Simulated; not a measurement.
## SnTe, mode at q = (0, -0.5, -0.5) of 36.1i cm⁻¹, pattern of space group no. 31: energy from the parent against largest atomic shift, fitted and tested on a withheld row

System: SnTe, mode at q = (0, -0.5, -0.5) of 36.1i cm⁻¹, pattern of space group no. 31, 2 Sn and 2 Te in the cell. Cell as run: a = 5.009, b = 5.009, c = 7.083 Å, angles 90.0, 90.0, 90.0°, 4 atoms. From the study “What SnTe (F-43m) distorts into”.

Method: DFT PBEsol, scalar-relativistic, plane waves, PAW; PAW set soft_1. Settings shared by all rows: cutoff 420 eV, Methfessel-Paxton occupations, smearing width 0.2 eV. Each path keeps the symmetry of its pattern, so a lower phase may lie along a pattern not tried. Spin-orbit coupling is left out, which can matter for the heavy elements here. A phonon run warned that its eigensolver left some bands unconverged in a pass.

The table, with one value held back:

| largest atomic shift (Å) | energy from the parent (meV/atom) |
| --- | --- |
| 0 | 0.00 |
| 0.04 | -0.26 |
| 0.08 | -1.00 |
| 0.14 | -2.80 |
| 0.22 | ? |
| 0.32 | -7.47 |
| 0.45 | -2.53 |
| 0.6 | 20.19 |

Q: Choose a law, fit it, and give the withheld energy from the parent (largest atomic shift = 0.22 Å).

**Law.** Measured from the parent, where it is zero, the energy is expanded in even powers of the amplitude, as for a mode whose two signs are alike. In symbols, E = c2 u² + c4 u⁴ + c6 u⁶, with energy from the parent in meV/atom.

**Fit.** Least squares on 6 rows gives c2 = -151.006, c4 = 825.627 and c6 = -695.578.

| largest atomic shift (Å) | computed | fit | computed − fit |
| --- | --- | --- | --- |
| 0.04 | -0.26 | -0.239 | -0.021 |
| 0.08 | -1.00 | -0.933 | -0.067 |
| 0.14 | -2.80 | -2.648 | -0.152 |
| 0.32 | -7.47 | -7.553 | 0.083 |
| 0.45 | -2.53 | -2.499 | -0.031 |
| 0.6 | 20.19 | 20.186 | 0.004 |

The quadratic term is negative, so the parent is unstable along this mode; the fit's minimum lies at u = 0.325 Å, 7.56 meV/atom down.

**Prediction.** At largest atomic shift = 0.22 Å the law predicts -5.453 meV/atom. The computed value is -5.59 meV/atom, 0.137 below the prediction (2.5 % of it). The row lies between fitted rows, so this is an interpolation. The miss is 1.8 times the rms residual of the fit, 0.077.

Wall times in the study that this comes from, which may hold more runs than are used here (PBEsol, SnTe, cutoff 420 eV), all on 4 threads of Intel Xeon 6975P-C (Granite Rapids), shared host:

| run | atoms | k-mesh | q-mesh | runs | wall time |
| --- | --- | --- | --- | --- | --- |
| SCF | 2 | 4×4×4 | – | 1 | 1.7 s |
| cell relaxation | 2 | 8×8×8 | – | 1 | 6.3 s |
| cell relaxation | 2 | 10×10×10 | – | 1 | 8 s |
| cell relaxation | 2 | 12×12×12 | – | 1 | 7.1 s |
| DFPT phonons | 2 | 12×12×12 | – | 1 | 21 s |
| DFPT phonons | 2 | 12×12×12 | 4×4×4 | 3 | 5.6 to 7.4 min each |
| SCF | 2 | 12×12×12 | – | 2 | 1.9 to 3 s each |
| SCF | 4 | 8×8×6 | – | 8 | 4.7 to 7.4 s each |

[Hosts, paths, dates, database ids (printed as entryN), source tags and the programs' standing remarks are cut or masked in the printed files.]
